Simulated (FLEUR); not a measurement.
# Fe3Ge: a ladder in all numerical settings together

Two starts of Fe3Ge are run at each rung of all numerical settings together. Which rung is enough?

Method: PBE; all-electron FLAPW, Dirac cores, scalar-relativistic bands, in FLEUR MaX-R8.1.

## 1. Set-up

Symmetry: Pm-3m, No. 221, cubic system. Conventional cell: a = 3.661 Å, b = 3.661 Å, c = 3.661 Å, α = 90.00°, β = 90.00°, γ = 90.00°. Nearest to Fe lie 4 Ge at 2.59 Å and 8 Fe at 2.59 Å. Ge has 12 Fe at 2.59 Å nearest. Farther neighbours are not listed.

As a file:

```xyz
4
Lattice="3.6605 0.0000 0.0000 0.0000 3.6605 0.0000 0.0000 0.0000 3.6605" Properties=species:S:1:pos:R:3 pbc="T T T"
Fe    0.0000    1.8303    1.8303
Fe    1.8303    1.8303    0.0000
Fe    1.8303    0.0000    1.8303
Ge    0.0000    0.0000    0.0000
```

The cell comes from a database of computed structures and need not be the stable phase.

## 2. Rung 1 (Kmax 2.34 1/bohr, mesh 4×4×4), start ferro +++

Kmax, the angular cutoffs and the mesh rise along the ladder, not all at every rung.

inpgen writes inp.xml from crystal.txt; cutoffs, mixing, functional, smearing and local orbitals are then set in the file. The k list default-1 (kpts.xml, not shown) is a Γ-centred 4×4×4 mesh; where the ranks do not divide the number of points, some are split in two of half the weight.

inp.xml reads:

```
<?xml version="1.0" encoding="UTF-8" standalone="no"?>
<fleurInput fleurInputVersion="0.39">
   <comment>
      Fe3Ge
   </comment>
   <calculationSetup>
      <cutoffs Kmax="2.34" Gmax="7.0" GmaxXC="7.0" numbands="0"/>
      <scfLoop itmax="90" minDistance="0.00002" maxIterBroyd="15" imix="Anderson" alpha="0.05" precondParam="0.0" spinf="2.0" sdNocoIR="T"/>
      <coreElectrons ctail="T" frcor="F" kcrel="0" coretail_lmax="0"/>
      <xcFunctional name="pbe" relativisticCorrections="F"/>
      <magnetism jspins="2"/>
      <soc l_soc="F" theta="0.0" phi="0.0" spav="F"/>
      <expertModes spex="0" secvar="F"/>
      <geometryOptimization l_f="F" forcealpha="1.0" forcemix="BFGS" epsdisp="0.00001" epsforce="0.00001"/>
      <ldaU l_linMix="F" mixParam="0.05" spinf="1.0"/>
   </calculationSetup>
   <cell>
      <bzIntegration valenceElectrons="62.0" mode="hist" fermiSmearingEnergy="0.00293995">
         <kPointListSelection listName="default-1"/>
         <xi:include xmlns:xi="http://www.w3.org/2001/XInclude" href="kpts.xml"> </xi:include>
      </bzIntegration>
      <xi:include xmlns:xi="http://www.w3.org/2001/XInclude" href="sym.xml"> </xi:include>
      <bulkLattice scale="1.0">
         <bravaisMatrix>
            <row-1>    6.9173434617558840     0.0000000000000000     0.0000000000000000</row-1>
            <row-2>    0.0000000000000000     6.9173434617558840     0.0000000000000000</row-2>
            <row-3>    0.0000000000000000     0.0000000000000000     6.9173434617558840</row-3>
         </bravaisMatrix>
      </bulkLattice>
   </cell>
   <atomSpecies>
      <species name="Iron (Fe) 2.800" element="Fe" atomicNumber="26">
         <mtSphere radius="2.38" gridPoints="787" logIncrement="0.016"/>
         <atomicCutoffs lmax="6" lnonsphr="4"/>
         <electronConfig flipSpins="F">
            <coreConfig>(1s1/2) (2s1/2) (2p1/2) (2p3/2)</coreConfig>
            <valenceConfig>(3s1/2) (3p1/2) (3p3/2) (4s1/2) (3d3/2) (3d5/2)</valenceConfig>
            <stateOccupation state="(3d3/2)" spinUp="1.4" spinDown="1.0"/>
            <stateOccupation state="(3d5/2)" spinUp="3.0" spinDown="0.6"/>
         </electronConfig>
         <energyParameters s="4" p="4" d="3" f="4"/>
         <lo type="SCLO" l="0" n="3" eDeriv="0"/>
         <lo type="SCLO" l="1" n="3" eDeriv="0"/>
      </species>
      <species name="Germanium (Ge)" element="Ge" atomicNumber="32">
         <mtSphere radius="2.38" gridPoints="787" logIncrement="0.016"/>
         <atomicCutoffs lmax="6" lnonsphr="4"/>
         <electronConfig flipSpins="F">
            <coreConfig>(1s1/2) (2s1/2) (2p1/2) (2p3/2) (3s1/2) (3p1/2) (3p3/2)</coreConfig>
            <valenceConfig>(4s1/2) (3d3/2) (3d5/2) (4p1/2) (4p3/2)</valenceConfig>
            <stateOccupation state="(4p1/2)" spinUp="0.333333" spinDown="0.333333"/>
            <stateOccupation state="(4p3/2)" spinUp="0.666667" spinDown="0.666667"/>
         </electronConfig>
         <energyParameters s="4" p="4" d="3" f="4"/>
      </species>
   </atomSpecies>
   <atomGroups>
      <atomGroup species="Iron (Fe) 2.800">
         <relPos label="                   1">.0000000000 1.000/2.000 1.000/2.000</relPos>
         <relPos label="                   2">1.000/2.000 1.000/2.000 .0000000000</relPos>
         <relPos label="                   3">1.000/2.000 .0000000000 1.000/2.000</relPos>
         <force calculate="T" relaxXYZ="TTT"/>
      </atomGroup>
      <atomGroup species="Germanium (Ge)">
         <relPos label="                   4">.0000000000 .0000000000 .0000000000</relPos>
         <force calculate="T" relaxXYZ="TTT"/>
      </atomGroup>
   </atomGroups>
   <output dos="F" band="F" slice="F">
      <bandDOS minEnergy="-.5*Htr" maxEnergy="0.5*Htr" sigma="0.015" storeEVData="T"/>
      <plotting iplot="0" polar="F">
         <plot TwoD="T" vec1="  1.0  0.0  0.0" vec2="  0.0  1.0  0.0" vec3="  0.0  0.0  1.0" zero="  0.0  0.0  0.0" file="plot"/>
      </plotting>
      <moessbauerParams electricFieldGradient="F" isomerShift="F" coreHyperfine="F" valenceHyperfine="F"/>
   </output>
</fleurInput>
```

crystal.txt reads:

```
Fe3Ge
&input film=F cartesian=F /
3.66050052000  0.00000000000  0.00000000000
0.00000000000  3.66050052000  0.00000000000
0.00000000000  0.00000000000  3.66050052000
1.8897261246
1.0 1.0 1.0

4
26 0.00000000000  0.50000000000  0.50000000000 : 2.800
26 0.50000000000  0.50000000000  0.00000000000 : 2.800
26 0.50000000000  0.00000000000  0.50000000000 : 2.800
32 0.00000000000  0.00000000000  0.00000000000

&kpt div1=4 div2=4 div3=4 gamma=T /
```

On the command line:

```bash
OMP_NUM_THREADS=1 inpgen -f crystal.txt > inpgen.log  # inp.xml is then edited as shown
OMP_NUM_THREADS=1 mpirun -n 4 fleur_MPI > fleur.log
```

The program printed:

```text
Welcome to FLEUR        (www.flapw.de)
      MaX-Release 8.1          (www.max-centre.eu)

 ========== k-point set info ==========
 Selected k-point list: default-1
 k-point list type: mesh
 0 x 0 x 0
 Number of k points: 12

 ------------Calculation Setup---------------------------
 Number of MPI-tasks      :            4
 Number of PE/node        :            4
 Number of OMP-threads    :            1
 k-points in parallel     :            4
 pe's per k-point         :            1
 No of k-point loops      :            3
 Eigenvalue solver        :       lapack
 Number of basis functions:          105
 Approximate size of matrices (H+S) per k-point:         0.000 GB
 --------------------------------------------------------
 Iteration:     1   Distance:      29.61285720 me/bohr^3
 Iteration:     2   Distance:      24.45466461 me/bohr^3
 Iteration:     3   Distance:       9.41162558 me/bohr^3
 Iteration:     4   Distance:       7.15123501 me/bohr^3
 Iteration:     5   Distance:       5.92669622 me/bohr^3
 Iteration:     6   Distance:       1.64580503 me/bohr^3
 Iteration:     7   Distance:       1.46463425 me/bohr^3
 Iteration:     8   Distance:       0.64598742 me/bohr^3
 Iteration:     9   Distance:       0.47506985 me/bohr^3
 Iteration:    10   Distance:       0.18291827 me/bohr^3
 Iteration:    11   Distance:       0.18882612 me/bohr^3
 Iteration:    12   Distance:       0.05065545 me/bohr^3
 Iteration:    13   Distance:       0.03013280 me/bohr^3
 Iteration:    14   Distance:       0.01939612 me/bohr^3
 Iteration:    15   Distance:       0.01790371 me/bohr^3
 Iteration:    16   Distance:       0.01740391 me/bohr^3
 Iteration:    17   Distance:       0.01443854 me/bohr^3
 Iteration:    18   Distance:       0.00257015 me/bohr^3
 Iteration:    19   Distance:       0.00036286 me/bohr^3
 Iteration:    20   Distance:       0.00029319 me/bohr^3
 Iteration:    21   Distance:       0.00013768 me/bohr^3
 Iteration:    22   Distance:       0.00006637 me/bohr^3
 Iteration:    23   Distance:       0.00002020 me/bohr^3
 Iteration:    24   Distance:       0.00001669 me/bohr^3

 ********************************************************************
 Run finished successfully
 Stop message:
   all done
 ********************************************************************

--- out.xml (last complete iteration) ---
<iteration numberForCurrentRun="   24" overallNumber="   24">
         [... left out ...]
         <bandgap value="0.0000000000" units="eV"/>
         <sumValenceSingleParticleEnergies value="-49.0806686140" units="Htr"/>
         <FermiEnergy value="0.3066492800" units="Htr"/>
         <valenceDensity>
            <mtCharges spin="1">
               <mtCharge atomType="1" total="8.6376727" s="1.1969575" p="3.1869027" d="4.2143440" f="0.0211671"/>
               <mtCharge atomType="2" total="6.2154808" s="0.5863238" p="0.6030649" d="4.9764011" f="0.0259742"/>
            </mtCharges>
            <mtCharges spin="2">
               <mtCharge atomType="1" total="6.3768324" s="1.1860030" p="3.1883360" d="1.9773485" f="0.0148953"/>
               <mtCharge atomType="2" total="6.3028216" s="0.5786940" p="0.7385166" d="4.9649565" f="0.0110676"/>
            </mtCharges>
            <spinDependentCharge spin="1" total="34.3985543" interstitial="2.2700554" mtSpheres="32.1284989"/>
            <spinDependentCharge spin="2" total="27.6014457" interstitial="2.1681269" mtSpheres="25.4333188"/>
            <totalCharge value="62.0000000000"/>
         </valenceDensity>
         [... left out ...]
         <magneticMomentsInMTSpheres units="muBohr">
            <globalMagMoment atomType="1" vec="0.00000   0.00000   2.26084"/>
            <localMagMoment atomType="1" vec="0.00000   0.00000   2.26084"/>
            <globalMagMoment atomType="2" vec="0.00000   0.00000  -0.08734"/>
            <localMagMoment atomType="2" vec="0.00000   0.00000  -0.08734"/>
         </magneticMomentsInMTSpheres>
         [... left out ...]
         <totalEnergy value="    -5916.8098764780" units="Htr">
            <sumOfEigenvalues value="    -3421.1887687529">
               <coreElectrons value="-3372.1081001389"/>
               <valenceElectrons value="-49.0806686140"/>
            </sumOfEigenvalues>
            <densityCoulombPotentialIntegral value="-9113.5115309721"/>
            <densityEffectivePotentialIntegral value="-9434.6559007874"/>
            <chargeDenXCDenIntegral value="-247.2496009606"/>
            <FockExchangeEnergyValence value="0.0000000000"/>
            <FockExchangeEnergyCore value="0.0000000000"/>
         [... left out ...]
            <tkbTimesEntropy value="0.0023728629"/>
            <freeEnergy value="-5916.8122493409"/>
            <extrapolationTo0K value="-5916.8110629094"/>
         </totalEnergy>
         <densityConvergence units="me/bohr^3">
            <chargeDensity spin="1" distance="0.0000096488"/>
            <chargeDensity spin="2" distance="0.0000081888"/>
            <overallChargeDensity distance="0.0000064733"/>
            <spinDensity distance="0.0000166855"/>
         </densityConvergence>
      </iteration>
```

The job ended after 5.5 s (4 MPI ranks of Intel Xeon 6975P-C (Granite Rapids), shared host; peak memory 0.21 GiB; 19 s of CPU time).

Spin moment in the muffin-tin sphere by atom:

| atom | spin moment in the muffin-tin sphere (μB) |
| --- | --- |
| Fe1 | 2.26 |
| Fe2 | 2.26 |
| Fe3 | 2.26 |
| Ge4 | -0.09 |

Read from the output:

```yaml
free_energy: -161004.6635 eV
program_s_band_gap_on_this_mesh_in_a_metal_only_a_level_spacing: 0 eV
magnetization: 6.797 μB
final_state: ferromagnetic, with opposed induced moments
```

After 24 cycles the largest moment stands at 2.26 μB.

## 3. Rung 1 (Kmax 2.34 1/bohr, mesh 4×4×4), start ferri ++-

The second start gives the energy difference between the two end states, the quantity that is followed up the ladder.

inp.xml, as its differences from that of step 2:

```diff
@@ -44,2 +44,15 @@
       </species>
+      <species name="Iron (Fe) -2.800" element="Fe" atomicNumber="26">
+         <mtSphere radius="2.38" gridPoints="787" logIncrement="0.016"/>
+         <atomicCutoffs lmax="6" lnonsphr="4"/>
+         <electronConfig flipSpins="F">
+            <coreConfig>(1s1/2) (2s1/2) (2p1/2) (2p3/2)</coreConfig>
+            <valenceConfig>(3s1/2) (3p1/2) (3p3/2) (4s1/2) (3d3/2) (3d5/2)</valenceConfig>
+            <stateOccupation state="(3d3/2)" spinUp="1.0" spinDown="1.4"/>
+            <stateOccupation state="(3d5/2)" spinUp="0.6" spinDown="3.0"/>
+         </electronConfig>
+         <energyParameters s="4" p="4" d="3" f="4"/>
+         <lo type="SCLO" l="0" n="3" eDeriv="0"/>
+         <lo type="SCLO" l="1" n="3" eDeriv="0"/>
+      </species>
       <species name="Germanium (Ge)" element="Ge" atomicNumber="32">
@@ -60,2 +73,5 @@
          <relPos label="                   2">1.000/2.000 1.000/2.000 .0000000000</relPos>
+         <force calculate="T" relaxXYZ="TTT"/>
+      </atomGroup>
+      <atomGroup species="Iron (Fe) -2.800">
          <relPos label="                   3">1.000/2.000 .0000000000 1.000/2.000</relPos>
```

crystal.txt, as its differences from that of step 2:

```diff
@@ -11,3 +11,3 @@
 26 0.50000000000  0.50000000000  0.00000000000 : 2.800
-26 0.50000000000  0.00000000000  0.50000000000 : 2.800
+26 0.50000000000  0.00000000000  0.50000000000 : -2.800
 32 0.00000000000  0.00000000000  0.00000000000
```

The program printed:

```text
[banner, memory and clock lines left out]
Welcome to FLEUR        (www.flapw.de)
      MaX-Release 8.1          (www.max-centre.eu)

 ========== k-point set info ==========
 Selected k-point list: default-1
 k-point list type: mesh
 0 x 0 x 0
 Number of k points: 20

 [... set-up left out ...]
 Iteration:     1   Distance:      29.89773882 me/bohr^3
 Iteration:     2   Distance:      24.52056348 me/bohr^3
 Iteration:     3   Distance:      11.74608004 me/bohr^3
 Iteration:     4   Distance:      12.14881877 me/bohr^3
 Iteration:     5   Distance:       7.35670164 me/bohr^3
 Iteration:     6   Distance:       6.09068382 me/bohr^3
 Iteration:     7   Distance:       3.11520069 me/bohr^3
 Iteration:     8   Distance:       3.00028460 me/bohr^3
[... lines left out ...]
[... 26 iterations left out ...]
[... lines left out ...]
 Iteration:    41   Distance:       0.00006749 me/bohr^3
 Iteration:    42   Distance:       0.00002224 me/bohr^3
 Iteration:    43   Distance:       0.00002380 me/bohr^3
 Iteration:    44   Distance:       0.00002366 me/bohr^3
 Iteration:    45   Distance:       0.00002289 me/bohr^3
 Iteration:    46   Distance:       0.00001153 me/bohr^3

 ********************************************************************
 Run finished successfully
 Stop message:
   all done
 ********************************************************************

--- out.xml (last complete iteration) ---
<iteration numberForCurrentRun="   46" overallNumber="   46">
         [... left out ...]
         <bandgap value="0.0018881752" units="eV"/>
         <sumValenceSingleParticleEnergies value="-49.0374731824" units="Htr"/>
         <FermiEnergy value="0.3022770090" units="Htr"/>
         [... left out ...]
         <magneticMomentsInMTSpheres units="muBohr">
            <globalMagMoment atomType="1" vec="0.00000   0.00000   2.19222"/>
            <globalMagMoment atomType="2" vec="0.00000   0.00000  -1.59657"/>
            <globalMagMoment atomType="3" vec="0.00000   0.00000  -0.02406"/>
         </magneticMomentsInMTSpheres>
         [... left out ...]
         <totalEnergy value="    -5916.7835494130" units="Htr">
            <sumOfEigenvalues value="    -3421.1498830233">
               <coreElectrons value="-3372.1124098409"/>
               <valenceElectrons value="-49.0374731824"/>
            </sumOfEigenvalues>
         [... left out ...]
            <freeEnergy value="-5916.7883407224"/>
            <extrapolationTo0K value="-5916.7859450677"/>
         </totalEnergy>
         <densityConvergence units="me/bohr^3">
            <chargeDensity spin="1" distance="0.0000090505"/>
            <chargeDensity spin="2" distance="0.0000053189"/>
            <overallChargeDensity distance="0.0000093492"/>
            <spinDensity distance="0.0000115324"/>
         </densityConvergence>
      </iteration>
```

It took 11 s on 4 MPI ranks; peak memory 0.24 GiB; 40 s of CPU time.

Spin moment in the muffin-tin sphere by atom:

```csv
atom,spin moment in the muffin-tin sphere (μB)
Fe1,2.19
Fe2,2.19
Fe3,-1.60
Ge4,-0.02
```

This step gave:

```yaml
free_energy: -161004.0129 eV
program_s_band_gap_on_this_mesh_in_a_metal_only_a_level_spacing: 0.001888 eV
magnetization: 2.803 μB
final_state: ferrimagnetic
```

This start lies +216.9 meV a seeded atom from the first; its largest moment is 2.19 μB.

## 4. Rung 2 (Kmax 2.88 1/bohr, mesh 6×6×6), start ferro +++

The k list default-1 (kpts.xml, not shown) is a Γ-centred 6×6×6 mesh.

inp.xml, as its differences from that of step 3:

```diff
@@ -6,3 +6,3 @@
    <calculationSetup>
-      <cutoffs Kmax="2.34" Gmax="7.0" GmaxXC="7.0" numbands="0"/>
+      <cutoffs Kmax="2.88" Gmax="8.6" GmaxXC="8.6" numbands="0"/>
       <scfLoop itmax="90" minDistance="0.00002" maxIterBroyd="15" imix="Anderson" alpha="0.05" precondParam="0.0" spinf="2.0" sdNocoIR="T"/>
@@ -33,3 +33,3 @@
          <mtSphere radius="2.38" gridPoints="787" logIncrement="0.016"/>
-         <atomicCutoffs lmax="6" lnonsphr="4"/>
+         <atomicCutoffs lmax="6" lnonsphr="6"/>
          <electronConfig flipSpins="F">
@@ -44,18 +44,5 @@
       </species>
-      <species name="Iron (Fe) -2.800" element="Fe" atomicNumber="26">
-         <mtSphere radius="2.38" gridPoints="787" logIncrement="0.016"/>
-         <atomicCutoffs lmax="6" lnonsphr="4"/>
-         <electronConfig flipSpins="F">
-            <coreConfig>(1s1/2) (2s1/2) (2p1/2) (2p3/2)</coreConfig>
-            <valenceConfig>(3s1/2) (3p1/2) (3p3/2) (4s1/2) (3d3/2) (3d5/2)</valenceConfig>
-            <stateOccupation state="(3d3/2)" spinUp="1.0" spinDown="1.4"/>
-            <stateOccupation state="(3d5/2)" spinUp="0.6" spinDown="3.0"/>
-         </electronConfig>
-         <energyParameters s="4" p="4" d="3" f="4"/>
-         <lo type="SCLO" l="0" n="3" eDeriv="0"/>
-         <lo type="SCLO" l="1" n="3" eDeriv="0"/>
-      </species>
       <species name="Germanium (Ge)" element="Ge" atomicNumber="32">
          <mtSphere radius="2.38" gridPoints="787" logIncrement="0.016"/>
-         <atomicCutoffs lmax="6" lnonsphr="4"/>
+         <atomicCutoffs lmax="6" lnonsphr="6"/>
          <electronConfig flipSpins="F">
@@ -73,5 +60,2 @@
          <relPos label="                   2">1.000/2.000 1.000/2.000 .0000000000</relPos>
-         <force calculate="T" relaxXYZ="TTT"/>
-      </atomGroup>
-      <atomGroup species="Iron (Fe) -2.800">
          <relPos label="                   3">1.000/2.000 .0000000000 1.000/2.000</relPos>
```

crystal.txt, as its differences from that of step 3:

```diff
@@ -11,5 +11,5 @@
 26 0.50000000000  0.50000000000  0.00000000000 : 2.800
-26 0.50000000000  0.00000000000  0.50000000000 : -2.800
+26 0.50000000000  0.00000000000  0.50000000000 : 2.800
 32 0.00000000000  0.00000000000  0.00000000000
 
-&kpt div1=4 div2=4 div3=4 gamma=T /
+&kpt div1=6 div2=6 div3=6 gamma=T /
```

The program printed:

```text
[banner, memory and clock lines left out]
Welcome to FLEUR        (www.flapw.de)
      MaX-Release 8.1          (www.max-centre.eu)

 ========== k-point set info ==========
 Selected k-point list: default-1
 k-point list type: mesh
 6 x 6 x 6
 Number of k points: 20

 [... set-up left out ...]
 Iteration:     1   Distance:      12.23300814 me/bohr^3
 Iteration:     2   Distance:      11.30224770 me/bohr^3
 Iteration:     3   Distance:       6.58765763 me/bohr^3
 Iteration:     4   Distance:       2.87177077 me/bohr^3
 Iteration:     5   Distance:       2.22832627 me/bohr^3
[...]
<sumOfEigenvalues value="    -3412.4104048332">
               <coreElectrons value="-3367.1711125369"/>
               <valenceElectrons value="-45.2392922963"/>
            </sumOfEigenvalues>
         [... left out ...]
            <freeEnergy value="-5917.4109444482"/>
            <extrapolationTo0K value="-5917.4097415531"/>
         </totalEnergy>
         <densityConvergence units="me/bohr^3">
            <chargeDensity spin="1" distance="0.0000028255"/>
            <chargeDensity spin="2" distance="0.0000038312"/>
            <overallChargeDensity distance="0.0000032556"/>
            <spinDensity distance="0.0000058927"/>
         </densityConvergence>
      </iteration>
```

The job ended after 7.6 s (4 MPI ranks; peak memory 0.22 GiB).

This step gave:

* free energy: -161020.9548 eV
* program's band gap on this mesh (in a metal only a level spacing): 0.006917 eV
* magnetization: 6.641 μB
* final state: ferromagnetic, with opposed induced moments
* largest moment: 2.284 μB

The largest moment moves by +0.02 μB from rung 1, at 1.5 times its CPU time.

[end of part 1 of 3]

[Logs and program files are shortened in this print: banners, set-up blocks, solver, clock and traceback lines can be left out without a mark of their own.]

[Logs are printed without paths, hosts, clocks, repeated set-up lines and the standing remarks that a program may print on its own settings, such as how far it seeks lower states.]

[Hosts, paths, dates, database ids (printed as entryN), source tags and the programs' standing remarks are cut or masked in the printed files.]

[Where a cell is said to come from a database of computed structures, the database is the Materials Project.]
